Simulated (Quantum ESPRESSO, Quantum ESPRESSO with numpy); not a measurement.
# Mg2NCl under biaxial strain, [001] free, part 3 of 3

How do the gap, the valleys and the masses of Mg2NCl change in a film strained to its substrate, grown along [001]? The cell was relaxed beforehand at this level; its volume lies 0.3 % under that of the starting entry.

Quantum ESPRESSO 7.5; DFT PBE, scalar-relativistic, plane waves, SSSP efficiency pseudopotentials.

So far, gap (eV): step 4 (band edges, strain +0 %) 2.24; step 8 (strain 0.005) 2.22; step 10 (strain -0.01) 2.25; step 12 (strain 0.01) 2.21; step 14 (strain -0.015) 2.26.

**16. Band edges, strain +1.5 %**

File bands.in:

```
&CONTROL
  verbosity = 'high'
  calculation   = 'bands'
  prefix        = 'x'
  outdir        = './tmp'
  pseudo_dir    = './pseudo'
/
&SYSTEM
  nbnd = 18
  ibrav       = 0
  nat         = 4
  ntyp        = 3
  ecutwfc     = 60.0
  ecutrho     = 480.0
  occupations = 'smearing'
  smearing    = 'gaussian'
  degauss     = 0.001
/
&ELECTRONS
  diago_full_acc = .true.
  diago_thr_init = 1.0d-9
  conv_thr         = 1.0d-10
  mixing_beta      = 0.7
  electron_maxstep = 100
/
ATOMIC_SPECIES
 Mg     24.3050  Mg.upf
 N      14.0070  N.upf
 Cl     35.4500  Cl.upf
CELL_PARAMETERS angstrom
     1.683904079    0.972202304    5.969281490
    -1.683904079    0.972202304    5.969281490
     0.000000000   -1.944405116    5.969281411
ATOMIC_POSITIONS crystal
 Mg     0.222496364   0.222496364   0.222496364
 Mg     0.777503636   0.777503636   0.777503636
 N      0.500000000   0.500000000   0.500000000
 Cl     1.000000000   0.000000000   0.000000000
K_POINTS crystal
 106
   0.000000000  0.000000000  0.000000000 1
   0.002144013 -0.002144013  0.000000000 1
   0.001237846  0.001237846 -0.002475693 1
   0.007600325  0.007600325  0.007600325 1
   0.002391336 -0.000640757 -0.001750580 1
   0.000640757 -0.002391336  0.001750580 1
   0.006890288  0.003858195  0.005374241 1
  -0.003858195 -0.006890288 -0.005374241 1
      [... 98 more points cut here ...]
```

Run with:

```sh
$ OMP_NUM_THREADS=1 mpirun -n 4 pw.x -nk 4 -in bands.in > bands.out
```

Log:

```text
[banner, memory and clock lines left out]
Program PWSCF v.7.5

     file Mg.upf: wavefunction(s)  3S renormalized

     Atomic positions and unit cell read from directory:
     ./tmp/x.save/

     Message from routine setup:
     using ibrav=0 with symmetry is DISCOURAGED, use correct ibrav instead

     G-vector sticks info

     bravais-lattice index     =            0
     lattice parameter (alat)  =      11.8637  a.u.
     unit-cell volume          =     395.6799 (a.u.)^3
     number of atoms/cell      =            4
     number of atomic types    =            3
[...]
-10.8915  -7.1345  -0.6047   3.0616   3.0622   4.6179   5.4441   5.4451
[...]
17.1891  18.6469

          k =-0.0000 0.0080-0.0000 (  3109 PWs)   bands (ev):

[...]
17.1891  18.6467

          k = 0.0000-0.0000 0.0080 (  3105 PWs)   bands (ev):

[...]
17.1880  18.6464

     [... levels at further points cut ...]
          k = 0.0173-0.0173-0.0173 (  3110 PWs)   bands (ev):

   -10.8906  -7.1340  -0.6018   3.0560   3.0612   4.6126   5.4353   5.4439
     7.6453  10.6410  13.7539  14.4288  14.6550  14.6625  15.4600  15.4809
    17.2169  18.6216

     XML data file, pseudopotentials, collected wavefunctions
```

Run time: 1.7 min. Hardware: 4 MPI ranks of Arm Neoverse V1, shared host; peak memory 0.2 GiB.

Principal masses from central differences at 0.008 and 0.03 1/Å; none where several bands meet, where no mass tensor could be fitted or where the gap at the point is too small for a parabola; 0.04 and 0.08 1/Å away from Γ, extrapolated to zero step, since the plane-wave count jumps with k. Band extrema:

| band | point | k1 | k2 | k3 | valleys in the zone | degeneracy | E - E_VBM (eV) | direct gap there (eV) | m1 (m_e) | m2 (m_e) | m3 (m_e) | DOS mass of one valley (m_e) | conductivity mass (m_e) | non-parabolicity (1/eV) |
| --- | --- | --- | --- | --- | --- | --- | --- | --- | --- | --- | --- | --- | --- | --- |
| conduction | Γ | 0 | 0 | 0 | 1 | 1 | 2.185 | 2.185 | 0.2 | 0.242 | 0.242 | 0.227 | 0.226 | - |
| valence | Γ | 0 | 0 | 0 | 1 | 2 | 0 | 2.185 | - | - | - | - | - | - |

The gap is 2.185 eV, -51 meV against the first member of the series.

**17. Cell, strain -2 %**

File relax.in:

```
&CONTROL
  calculation   = 'relax'
  prefix        = 'x'
  outdir        = './tmp'
  pseudo_dir    = './pseudo'
  tprnfor       = .true.
  tstress       = .true.
  forc_conv_thr = 1.5d-04
  etot_conv_thr = 1.0d-06
  nstep         = 40
/
&SYSTEM
  ibrav       = 0
  nat         = 4
  ntyp        = 3
  ecutwfc     = 60.0
  ecutrho     = 480.0
  occupations = 'smearing'
  smearing    = 'gaussian'
  degauss     = 0.001
/
&ELECTRONS
  conv_thr         = 1.0d-10
  mixing_beta      = 0.7
  electron_maxstep = 100
/
&IONS
/
ATOMIC_SPECIES
 Mg     24.3050  Mg.upf
 N      14.0070  N.upf
 Cl     35.4500  Cl.upf
CELL_PARAMETERS angstrom
     1.625838421    0.938678087    6.034491356
    -1.625838421    0.938678087    6.034491356
     0.000000000   -1.877356664    6.034491276
ATOMIC_POSITIONS crystal
 Mg     0.222613419   0.222613419   0.222613419
 Mg     0.777386581   0.777386581   0.777386581
 N      0.500000000   0.500000000   0.500000000
 Cl     1.000000000   0.000000000   0.000000000
K_POINTS automatic
 9 9 9 0 0 0
```

Run with:

```sh
$ OMP_NUM_THREADS=1 mpirun -n 4 pw.x -nk 4 -in relax.in > relax.out
```

Log:

```text
[banner, memory and clock lines left out]
Program PWSCF v.7.5

     file Mg.upf: wavefunction(s)  3S renormalized
     Message from routine setup:
     using ibrav=0 with symmetry is DISCOURAGED, use correct ibrav instead

     G-vector sticks info

     bravais-lattice index     =            0
     lattice parameter (alat)  =      11.9426  a.u.
     unit-cell volume          =     372.8916 (a.u.)^3
     number of atoms/cell      =            4
[...]
(criteria: energy <  1.0E-06 Ry, force <  1.5E-04 Ry/Bohr)

     End of BFGS Geometry Optimization

     Final energy             =    -121.0521275167 Ry

     File ./tmp/x.bfgs deleted, as requested
Begin final coordinates

ATOMIC_POSITIONS (crystal)
[...]
N                0.5000000000        0.5000000000        0.5000000000
Cl               1.0000000000        0.0000000000       -0.0000000000
End final coordinates

     XML data file, charge density, pseudopotentials, collected wavefunctions
[key lines of the parts left out:]
!    total energy              =    -121.05212752 Ry
the Fermi energy is     7.1999 ev
convergence has been achieved in   6 iterations
```

Run time: 2.8 min. Hardware: 4 MPI ranks; peak memory 0.22 GiB; 11 min of CPU time.

With a free strain of +0.62 %, built into this cell, the stress on the free axis is gone.

**18. Band edges, strain -2 %**

File bands.in:

```
&CONTROL
  verbosity = 'high'
  calculation   = 'bands'
  prefix        = 'x'
  outdir        = './tmp'
  pseudo_dir    = './pseudo'
/
&SYSTEM
  nbnd = 18
  ibrav       = 0
  nat         = 4
  ntyp        = 3
  ecutwfc     = 60.0
  ecutrho     = 480.0
  occupations = 'smearing'
  smearing    = 'gaussian'
  degauss     = 0.001
/
&ELECTRONS
  diago_full_acc = .true.
  diago_thr_init = 1.0d-9
  conv_thr         = 1.0d-10
  mixing_beta      = 0.7
  electron_maxstep = 100
/
ATOMIC_SPECIES
 Mg     24.3050  Mg.upf
 N      14.0070  N.upf
 Cl     35.4500  Cl.upf
CELL_PARAMETERS angstrom
     1.625838421    0.938678087    6.034491356
    -1.625838421    0.938678087    6.034491356
     0.000000000   -1.877356664    6.034491276
ATOMIC_POSITIONS crystal
 Mg     0.222794443   0.222794443   0.222794443
 Mg     0.777205557   0.777205557   0.777205557
 N      0.500000000   0.500000000   0.500000000
 Cl     1.000000000   0.000000000   0.000000000
K_POINTS crystal
 106
   0.000000000  0.000000000  0.000000000 1
   0.002070082 -0.002070082  0.000000000 1
   0.001195162  0.001195162 -0.002390325 1
   0.007683353  0.007683353  0.007683353 1
   0.002308876 -0.000618662 -0.001690215 1
   0.000618662 -0.002308876  0.001690215 1
   0.006896720  0.003969182  0.005432951 1
  -0.003969182 -0.006896720 -0.005432951 1
      [... 98 more points cut here ...]
```

Run with:

```sh
$ OMP_NUM_THREADS=1 mpirun -n 4 pw.x -nk 4 -in bands.in > bands.out
```

Log:

```text
[banner, memory and clock lines left out]
Program PWSCF v.7.5

     file Mg.upf: wavefunction(s)  3S renormalized

     Atomic positions and unit cell read from directory:
     ./tmp/x.save/

     Message from routine setup:
     using ibrav=0 with symmetry is DISCOURAGED, use correct ibrav instead

     G-vector sticks info

     bravais-lattice index     =            0
     lattice parameter (alat)  =      11.9426  a.u.
     unit-cell volume          =     372.8916 (a.u.)^3
     number of atoms/cell      =            4
     number of atomic types    =            3
[...]
-10.6115  -6.8152  -0.4288   3.8487   3.8493   4.8971   6.1760   6.1768
[...]
18.1591  19.7492

          k =-0.0000 0.0080-0.0000 (  2927 PWs)   bands (ev):

[...]
18.1591  19.7492

          k =-0.0000-0.0000 0.0080 (  2933 PWs)   bands (ev):

[...]
18.1570  19.7490

     [... levels at further points cut ...]
          k = 0.0174-0.0174-0.0174 (  2935 PWs)   bands (ev):

   -10.6105  -6.8147  -0.4257   3.8425   3.8483   4.8919   6.1677   6.1757
     8.4477  11.7765  14.5584  14.8461  15.7049  15.7155  16.6038  16.6329
    18.1919  19.7294

     XML data file, pseudopotentials, collected wavefunctions
```

Wall time 1.7 min (4 MPI ranks); peak memory 0.2 GiB.

Principal masses from central differences at 0.008 and 0.03 1/Å; none where several bands meet, where no mass tensor could be fitted or where the gap at the point is too small for a parabola; 0.04 and 0.08 1/Å away from Γ, extrapolated to zero step, since the plane-wave count jumps with k. Band extrema:

| band | point | k1 | k2 | k3 | valleys in the zone | degeneracy | E - E_VBM (eV) | direct gap there (eV) | m1 (m_e) | m2 (m_e) | m3 (m_e) | DOS mass of one valley (m_e) | conductivity mass (m_e) | non-parabolicity (1/eV) |
| --- | --- | --- | --- | --- | --- | --- | --- | --- | --- | --- | --- | --- | --- | --- |
| conduction | Γ | 0 | 0 | 0 | 1 | 1 | 2.257 | 2.257 | 0.189 | 0.279 | 0.279 | 0.245 | 0.241 | - |
| valence | Γ | 0 | 0 | 0 | 1 | 2 | 0 | 2.257 | - | - | - | - | - | - |

The gap is 2.257 eV, +20 meV against the first member of the series.

**19. Cell, strain +2 %**

relax.in, as its differences from that of step 17:

```diff
@@ -33,5 +33,5 @@
 CELL_PARAMETERS angstrom
-     1.625838421    0.938678087    6.034491356
-    -1.625838421    0.938678087    6.034491356
-     0.000000000   -1.877356664    6.034491276
+     1.692199173    0.976991478    5.959965795
+    -1.692199173    0.976991478    5.959965795
+     0.000000000   -1.953983466    5.959965716
 ATOMIC_POSITIONS crystal
```

Run with:

```sh
$ OMP_NUM_THREADS=1 mpirun -n 4 pw.x -nk 4 -in relax.in > relax.out
```

Log:

```text
[banner, memory and clock lines left out]
Program PWSCF v.7.5

     file Mg.upf: wavefunction(s)  3S renormalized
     Message from routine setup:
     using ibrav=0 with symmetry is DISCOURAGED, use correct ibrav instead

     G-vector sticks info

     bravais-lattice index     =            0
     lattice parameter (alat)  =      11.8526  a.u.
     unit-cell volume          =     398.9642 (a.u.)^3
     number of atoms/cell      =            4
[...]
(criteria: energy <  1.0E-06 Ry, force <  1.5E-04 Ry/Bohr)

     End of BFGS Geometry Optimization

     Final energy             =    -121.0525249259 Ry

     File ./tmp/x.bfgs deleted, as requested
Begin final coordinates

ATOMIC_POSITIONS (crystal)
[...]
N                0.5000000000        0.5000000000        0.5000000000
Cl               1.0000000000        0.0000000000        0.0000000000
End final coordinates

     XML data file, charge density, pseudopotentials, collected wavefunctions
[key lines of the parts left out:]
!    total energy              =    -121.05252493 Ry
the Fermi energy is     6.6085 ev
convergence has been achieved in   6 iterations
```

Wall time 2.8 min (4 MPI ranks); peak memory 0.22 GiB.

With a free strain of -0.62 %, built into this cell, the stress on the free axis is gone.

**20. Band edges, strain +2 %**

File bands.in:

```
&CONTROL
  verbosity = 'high'
  calculation   = 'bands'
  prefix        = 'x'
  outdir        = './tmp'
  pseudo_dir    = './pseudo'
/
&SYSTEM
  nbnd = 18
  ibrav       = 0
  nat         = 4
  ntyp        = 3
  ecutwfc     = 60.0
  ecutrho     = 480.0
  occupations = 'smearing'
  smearing    = 'gaussian'
  degauss     = 0.001
/
&ELECTRONS
  diago_full_acc = .true.
  diago_thr_init = 1.0d-9
  conv_thr         = 1.0d-10
  mixing_beta      = 0.7
  electron_maxstep = 100
/
ATOMIC_SPECIES
 Mg     24.3050  Mg.upf
 N      14.0070  N.upf
 Cl     35.4500  Cl.upf
CELL_PARAMETERS angstrom
     1.692199173    0.976991478    5.959965795
    -1.692199173    0.976991478    5.959965795
     0.000000000   -1.953983466    5.959965716
ATOMIC_POSITIONS crystal
 Mg     0.222460334   0.222460334   0.222460334
 Mg     0.777539666   0.777539666   0.777539666
 N      0.500000000   0.500000000   0.500000000
 Cl     1.000000000   0.000000000   0.000000000
K_POINTS crystal
 106
   0.000000000  0.000000000  0.000000000 1
   0.002154575 -0.002154575  0.000000000 1
   0.001243944  0.001243944 -0.002487889 1
   0.007588464  0.007588464  0.007588464 1
   0.002403116 -0.000643913 -0.001759203 1
   0.000643913 -0.002403116  0.001759203 1
   0.006889369  0.003842340  0.005365854 1
  -0.003842340 -0.006889369 -0.005365854 1
      [... 98 more points cut here ...]
```

Run with:

```sh
$ OMP_NUM_THREADS=1 mpirun -n 4 pw.x -nk 4 -in bands.in > bands.out
```

Log:

```text
[banner, memory and clock lines left out]
Program PWSCF v.7.5

     file Mg.upf: wavefunction(s)  3S renormalized

     Atomic positions and unit cell read from directory:
     ./tmp/x.save/

     Message from routine setup:
     using ibrav=0 with symmetry is DISCOURAGED, use correct ibrav instead

     G-vector sticks info

     bravais-lattice index     =            0
     lattice parameter (alat)  =      11.8526  a.u.
     unit-cell volume          =     398.9642 (a.u.)^3
     number of atoms/cell      =            4
     number of atomic types    =            3
[...]
-10.9306  -7.1759  -0.6283   2.9579   2.9585   4.5799   5.3489   5.3499
[...]
17.0576  18.5042

          k = 0.0000 0.0080-0.0000 (  3135 PWs)   bands (ev):

[...]
17.0576  18.5042

          k = 0.0000-0.0000 0.0080 (  3135 PWs)   bands (ev):

[...]
17.0566  18.5038

     [... levels at further points cut ...]
          k = 0.0173-0.0173-0.0173 (  3130 PWs)   bands (ev):

   -10.9297  -7.1754  -0.6254   2.9524   2.9576   4.5746   5.3400   5.3487
     7.5275  10.4906  13.6414  14.3873  14.5038  14.5105  15.3113  15.3313
    17.0849  18.4781

     XML data file, pseudopotentials, collected wavefunctions
```

Run time: 1.7 min. Hardware: 4 MPI ranks; peak memory 0.2 GiB; 6.8 min of CPU time.

Principal masses from central differences at 0.008 and 0.03 1/Å; none where several bands meet, where no mass tensor could be fitted or where the gap at the point is too small for a parabola; 0.04 and 0.08 1/Å away from Γ, extrapolated to zero step, since the plane-wave count jumps with k. Band extrema:

| band | point | k1 | k2 | k3 | valleys in the zone | degeneracy | E - E_VBM (eV) | direct gap there (eV) | m1 (m_e) | m2 (m_e) | m3 (m_e) | DOS mass of one valley (m_e) | conductivity mass (m_e) | non-parabolicity (1/eV) |
| --- | --- | --- | --- | --- | --- | --- | --- | --- | --- | --- | --- | --- | --- | --- |
| conduction | Γ | 0 | 0 | 0 | 1 | 1 | 2.162 | 2.162 | 0.201 | 0.237 | 0.237 | 0.225 | 0.224 | - |
| valence | Γ | 0 | 0 | 0 | 1 | 2 | 0 | 2.162 | - | - | - | - | - | - |

The gap is 2.162 eV, -74 meV against the first member of the series.

**21. The series**

This step: DFT PBE, scalar-relativistic, plane waves, SSSP efficiency pseudopotentials (Quantum ESPRESSO with numpy post-processing).

In-plane strain imposed, axis 001 free. Series, by row:

| imposed strain | strain of the first free axis | strain of the second free axis | pressure (GPa) | volume (Å³/atom) | gap (eV) | VBM | CBM | electron conductivity mass (m_e) | hole conductivity mass (m_e) | next conduction valley above the bottom (eV) |
| --- | --- | --- | --- | --- | --- | --- | --- | --- | --- | --- |
| -0.02 | 0.00621 | - | 3.52 | 13.81 | 2.257 | Γ | Γ | 0.241 | 1.87 | - |
| -0.015 | 0.00466 | - | 2.58 | 13.93 | 2.257 | Γ | Γ | 0.239 | 1.87 | - |
| -0.01 | 0.00311 | - | 1.68 | 14.05 | 2.254 | Γ | Γ | 0.237 | 1.87 | - |
| -0.005 | 0.00155 | - | 0.83 | 14.17 | 2.248 | Γ | Γ | 0.235 | 1.87 | - |
| 0 | 0 | - | 0 | 14.29 | 2.236 | Γ | Γ | 0.233 | 1.87 | 0.967 |
| 0.005 | -0.00155 | - | -0.79 | 14.42 | 2.221 | Γ | Γ | 0.231 | 1.87 | - |
| 0.01 | -0.00311 | - | -1.54 | 14.54 | 2.205 | Γ | Γ | 0.229 | 1.87 | - |
| 0.015 | -0.00466 | - | -2.26 | 14.66 | 2.185 | Γ | Γ | 0.226 | 1.87 | - |
| 0.02 | -0.00621 | - | -2.95 | 14.78 | 2.162 | Γ | Γ | 0.224 | 1.86 | - |

**22. Summary of results**

| Quantity | Value |
| --- | --- |
| strain -2 % | gap 2.257 eV, electron conductivity mass 0.241 mₑ |
| strain -1.5 % | gap 2.257 eV, electron conductivity mass 0.239 mₑ |
| strain -1 % | gap 2.254 eV, electron conductivity mass 0.237 mₑ |
| strain -0.5 % | gap 2.248 eV, electron conductivity mass 0.235 mₑ |
| strain +0 % | gap 2.236 eV, electron conductivity mass 0.233 mₑ |
| strain +0.5 % | gap 2.221 eV, electron conductivity mass 0.231 mₑ |
| strain +1 % | gap 2.205 eV, electron conductivity mass 0.229 mₑ |
| strain +1.5 % | gap 2.185 eV, electron conductivity mass 0.226 mₑ |
| strain +2 % | gap 2.162 eV, electron conductivity mass 0.224 mₑ |

In words: Under compression the gap changes by +10 meV for each per cent of compression (line through 5 points, worst residual 4 meV). Under tension the gap changes by -37 meV for each per cent of tension (line through 5 points, worst residual 3 meV). At small strain the free axis responds with -0.31 times the imposed strain, which is −2C13/C33 for this axis. The structure type is kept, and no dislocations or phase changes relieve the strain. Valleys keep the names that they have in the unstrained crystal. Masses in the series are curvatures where the edge is a single band and thermal averages where it is degenerate or crowded, so they are not all alike in kind. Semilocal functionals usually give gaps that are too small, and light masses that are too light along with them.

[Launcher and loader lines and one remark on files are left out of these logs.]

[Logs are printed without paths, hosts, clocks, repeated set-up lines and the standing remarks that a program may print on its own settings, such as how far it seeks lower states.]

[Hosts, paths, dates, database ids (printed as entryN), source tags and the programs' standing remarks are cut or masked in the printed files.]
